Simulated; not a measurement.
## WSeS (2H monolayer (Janus)): band gap by G0W0 on PBEsol

Aim: the quasiparticle gap of WSeS (2H monolayer (Janus)), starting from PBEsol.

Calculated with an electronic-structure code; PBEsol, then G0W0 on it, plane waves, PAW.

**Experimental background.**

- Gap 1.84 eV: optical gap, neutral exciton emission from PL; photoluminescence; 300 K; monolayer (non-encapsulated monolayer on SiO2/Si) (“The Defects Genome of 2D Janus Transition Metal Dichalcogenides”, 2024, arxiv:2403.06165).

This is a report of a sequence of runs, with most program output left out.

### Step 1. Starting point

The cell holds 3 atoms: 1 W, 1 S and 1 Se. Cell: a = 3.207 Å, b = 3.207 Å, c = 29.700 Å, α = 90.0°, β = 90.0°, γ = 120.0°. Vacuum lies along c.

The structure was relaxed with PBEsol. The runs that relaxed it are not among those shown. Spin-orbit coupling is left out unless a step names it. The Coulomb interaction is cut off across the vacuum.

### Step 2. Bands along the symmetry lines

Levels along a band path, at the cheap level, show where the edges lie and whether the meshes to come will hold them.

This step: DFT, PBEsol, plane waves, PAW; PAW set soft_1.

The input, input.yaml:

```yaml
crystal:
  lattice:
    - [3.2071974962, 0.0, 0.0]
    - [-1.6035987481, 2.7775145067, 0.0]
    - [0.0, 0.0, 29.7]
  atoms:
    - { symbol: W, position: [0.3333333333, 0.6666666667, 0.5029145149] }
    - { symbol: S, position: [0.6666666667, 0.3333333333, 0.5545391362] }
    - { symbol: Se, position: [0.6666666667, 0.3333333333, 0.4454608638] }
  periodic: [true, true, false]
kpoints:
  mp_grid: { grid: [9, 9, 1] }
  band_path:
    path:
      - [0, 0, 0]
      - [0.5, 0, 0]
      - [0.3333333333333, 0.3333333333333, 0]
      - [0, 0, 0]
    npoints: 10
hamiltonian:
  xc: pbesol
  pseudopotentials: { kind: paw, paw: { folder: soft_1 }, xc_functional: pbe }
scf:
  occupations: { method: fermi_dirac, width: 0.02 }
  n_extra_bands: 5
output:
  eigenvalues: true
  write_density: true
  write_potential: true
  elf: true
  volumetric_format: npy
```

The run is started by

```console
dft run input.yaml --threads 8 --pin off --max-ram 17510MiB --backend cpu --events-out ev --progress --plain --runs-dir out
```

It took 2.1 s on 8 threads of AMD EPYC 9B14 (Zen 4), shared host; peak memory 0.76 GiB; 14 s of CPU time.

Numbers from this step:

```yaml
filled_bands: 18
gap: 1.826 eV
valence_top_at: K
conduction_bottom_at: k = (0.167, 0.167, 0.000)
least_direct_gap: 1.831 eV
cell_height: 29.7 Å
thickness_between_outer_atoms: 3.240 Å
ionisation_potential_top_face: 5.818 eV
electron_affinity_top_face: 3.992 eV
```

The gap is indirect, with the least direct gap 0.005 eV higher.

Electronic bands along the path, in eV, zero at the top of the highest nominally filled band:

```
  point  band 15  band 16  band 17  band 18  band 19  band 20  band 21  band 22
      Γ    -2.30    -1.22    -1.22    -0.14     3.04     3.04     3.31     3.31
halfway    -2.59    -1.72    -1.56    -0.85     2.08     2.61     3.17     4.20
      M    -3.23    -2.17    -0.93    -0.93     2.80     3.08     3.92     4.72
halfway    -3.41    -2.72    -2.16    -0.36     2.47     3.39     3.71     4.60
      K    -3.81    -3.32    -2.35     0.00     1.83     3.09     3.91     5.46
halfway    -3.36    -2.07    -1.41    -0.71     1.83     2.68     2.99     4.54
      Γ    -2.30    -1.22    -1.22    -0.14     3.04     3.04     3.31     3.31
```

Valence density in the ca plane at fractional y = 0.333, with atoms of S and Se within 0.2 Å of it. It is the smooth field of the valence electrons, not physical close to the nuclei.

Ten steps, logarithmic in the rise over the least value, from '0' (0 e/Å³) to '9' (41 e/Å³), each cell a mean:
```
00000000000000000012221111122221000000000000
00000000000000000136752111122222000000000000
00000000000000000148962111122122100000000000
00000000000000000136742111122221000000000000
00000000000000000012221111122211000000000000
00000000000000000001111122111100000000000000
00000000000000000000001122110000000000000000
00000000000000000001111111111100000000000000
```
Columns run along c (16.0 Å, from fractional 0.20 to 0.74 of the cell), rows up along a (3.2 Å). Atoms in or near the plane, at fractional coordinates: S at (0.55, 0.67), Se at (0.45, 0.67).

Electrostatic potential energy in the ca plane at fractional y = 0.333, with atoms of S and Se within 0.2 Å of it. With pseudopotentials it is smooth inside the atoms' cores, unlike the true potential.

Ten even steps from '0' (-34 eV) to '9' (0 eV), each cell a mean:
```
99999999999999999853346777763258999999999999
99999999999999999636744788610005999999999999
99999999999999999648963788600003899999999999
99999999999999999735634788720015999999999999
99999999999999999864346766764468999999999999
99999999999999999988787644678889999999999999
99999999999999999999887523578999999999999999
99999999999999999987777644678889999999999999
```
Columns run along c (16.0 Å, from fractional 0.20 to 0.74 of the cell; values clipped at the 3rd and 97th percentile), rows up along a (3.2 Å). Atoms in or near the plane, at fractional coordinates: S at (0.55, 0.67), Se at (0.45, 0.67).

### Step 3. G0W0 on the 6×6×1 mesh

G0W0 replaces the xc potential by the self-energy, built once from these orbitals. Only a window of levels is corrected, while the sums run over the empty bands that the input names. This step takes PAW set soft_1 files.

This step: G0W0 on PBEsol, plane waves, PAW; PAW set soft_1.

input.yaml, the sections that differ from step 2:

```yaml
kpoints:
  mp_grid: { grid: [6, 6, 1] }
scf:
  occupations: { method: fixed }
  convergence: { dr2_threshold: 1.0e-10 }
gw:
  n_empty_bands: 512
  ecut_chi: 90.0
  qp_bands: [v2, c2]
  qp_kpoints: band_edges
  screening: { model: contour_deformation }
# crystal, hamiltonian: as in step 2
# output: removed
```

Wall time 1.9 min (8 threads); peak memory 7.5 GiB; 14 min of CPU time.

Numbers from this step:

```yaml
bands_summed: 530
plane_waves_in_the_screening_matrix: 555
q_points_in_the_mesh: 36
g0w0_gap_on_the_mesh: 2.515 eV
k_of_the_valence_top: 0.3333, 0.3333, 0
k_of_the_conduction_bottom: 0.1667, 0.1667, 0
starting_gap_on_the_mesh: 1.825 eV
z_at_the_valence_top: 0.7361
z_at_the_conduction_bottom: 0.7429
least_direct_g0w0_gap_on_the_computed_points: 2.620 eV
```

The gap on the mesh goes from 1.83 eV to 2.52 eV, a correction of +0.69 eV. Between the two edge states, bare exchange in place of the xc potential would open the gap by 4.65 eV, and correlation takes back 3.96 eV.

Limits: finite bands, cutoff and mesh; coarse mesh for a sheet; no spin-orbit coupling. v1 is the top filled band, c1 the lowest empty one. Levels before and after the correction, in eV, zero at the valence-band top of each column:

```
           conduction bottom  valence top
Kohn-Sham               1.83         0.00
     G0W0               2.52         0.00
```

```
                        level  occupation  energy (eV)
Kohn-Sham  (0.167 0.167 0) v2           2       -1.408
Kohn-Sham  (0.167 0.167 0) v1           2       -0.708
Kohn-Sham  (0.167 0.167 0) c1           0        1.825
Kohn-Sham  (0.167 0.167 0) c2           0        2.684
Kohn-Sham  (0.333 0.333 0) v2           2       -2.350
Kohn-Sham  (0.333 0.333 0) v1           2        0.000
Kohn-Sham  (0.333 0.333 0) c1           0        1.830
Kohn-Sham  (0.333 0.333 0) c2           0        3.091
     G0W0  (0.167 0.167 0) v2           2       -1.697
     G0W0  (0.167 0.167 0) v1           2       -0.785
     G0W0  (0.167 0.167 0) c1           0        2.515
     G0W0  (0.167 0.167 0) c2           0        3.470
     G0W0  (0.333 0.333 0) v2           2       -2.637
     G0W0  (0.333 0.333 0) v1           2        0.000
     G0W0  (0.333 0.333 0) c1           0        2.620
     G0W0  (0.333 0.333 0) c2           0        3.869
```

How the two edges are built up, in eV (the quasiparticle level is the starting level plus Σx plus Σc less Vxc):

```
 run               edge  start      Σx     Σc     Vxc     Z     QP
G0W0        valence top  -5.46  -18.64   0.43  -18.05  0.74  -5.63
G0W0  conduction bottom  -3.63  -13.09  -3.54  -17.15  0.74  -3.11
```

### Step 4. Spin-orbit coupling

The many-body steps leave out spin-orbit coupling, so its effect is taken from a two-component run, with twice the bands.

This step: DFT, PBEsol with spin-orbit coupling, plane waves, PAW; PAW set soft_1.

The input, input.yaml:

```yaml
crystal:
  lattice:
    - [3.2071974962, 0.0, 0.0]
    - [-1.6035987481, 2.7775145067, 0.0]
    - [0.0, 0.0, 29.7]
  atoms:
    - { symbol: W, position: [0.3333333333, 0.6666666667, 0.5029145149] }
    - { symbol: S, position: [0.6666666667, 0.3333333333, 0.5545391362] }
    - { symbol: Se, position: [0.6666666667, 0.3333333333, 0.4454608638] }
  periodic: [true, true, false]
kpoints:
  mp_grid: { grid: [9, 9, 1] }
  band_path:
    path:
      - [0, 0, 0]
      - [0.5, 0, 0]
      - [0.3333333333333, 0.3333333333333, 0]
      - [0, 0, 0]
    npoints: 10
hamiltonian:
  xc: pbesol
  pseudopotentials: { kind: paw_fr, paw: { folder: soft_1 }, xc_functional: pbe }
scf:
  occupations: { method: fixed }
  n_extra_bands: 10
magnetization:
  noncollinear: true
  spin_orbit: true
output:
  eigenvalues: true
```

Wall time 9.1 s (8 threads); peak memory 2 GiB; 66 s of CPU time.

This step gave:

```
filled bands                    : 36
gap                             : 1.499 eV
valence top at                  : K
conduction bottom at            : k = (0.167, 0.167, 0.000)
least direct gap                : 1.565 eV
cell height                     : 29.7 Å
thickness between outer atoms   : 3.240 Å
ionisation potential (top face) : 5.592 eV
electron affinity (top face)    : 4.093 eV
```

The gap stands −0.33 eV against PBEsol.

With spin-orbit coupling the PBEsol gap goes from 1.826 eV to 1.499 eV, a change of −0.327 eV, read at the same corners and edge points and on the mesh. Added to the G0W0 gap, 2.515 eV, it gives 2.188 eV.

### Step 5. Outcome

| Quantity | Value |
| --- | --- |
| PBEsol gap | 1.83 eV, indirect (only 5 meV under the direct gap) |
| G0W0 gap on the mesh | 2.52 eV, from k = (0.333, 0.333, 0.000) to k = (0.167, 0.167, 0.000) |
| with the spin-orbit change | 2.19 eV |
| GW settings | 6×6×1 mesh, 512 empty bands, screening to 90 eV, PAW set soft_1 files |
| known limits | not at the basis limit; coarse mesh for a sheet |

**Reading.** G0W0 changes the gap by +0.69 eV, from 1.83 eV to 2.52 eV on the mesh: the valence edge shifts by −0.17 eV and the conduction edge by +0.52 eV on the run's own scale; in a sheet such absolute shifts are far from their band limit. Z is 0.74 and 0.74 at the edges, as usual for well-defined quasiparticles. The GW step took 1.9 min, about 53 times the 2.1 s of the PBEsol step. The run is at finite bands, cutoff and mesh; with a second rung (530 bands and 90 eV gave 2.52 eV, 960 bands and 135 eV 2.53 eV), a line in one over the bands estimates the limit at 2.56 eV on this mesh. Against experiment, by G0W0@PBEsol with the spin-orbit change: the direct gap of 2.35 eV lies +0.51 eV from the measured 1.84 eV (exciton, 300 K, 2024). An exciton line or allowed optical edge lies below the quasiparticle gap by the binding energy; a forbidden edge can push the onset above it. The computed sheet is free-standing; a substrate or cover screens it further and lowers both gap and binding, while the exciton line moves little. The step to the limit would move the fundamental gap by +0.04 eV. The calculation has static nuclei and no excitons; a measured gap holds zero-point and thermal motion, which mostly lowers it. The mesh in the plane is coarse for a sheet; gap and any exciton binding can still move on denser ones.

[Paths, hosts, dates, memory and timing lines, banners, echoed tables and standing remarks are left out of the program output.]

[Logs are printed without paths, hosts, clocks, repeated set-up lines and the standing remarks that a program may print on its own settings, such as how far it seeks lower states.]

[Runs of the session that timed out or met a known fault of the program may be left out.]

[Cells called generated may have been cut or substituted from an entry of the Crystallography Open Database or the Materials Project.]

[Hosts, paths, dates, database ids (printed as entryN), source tags and the programs' standing remarks are cut or masked in the printed files.]
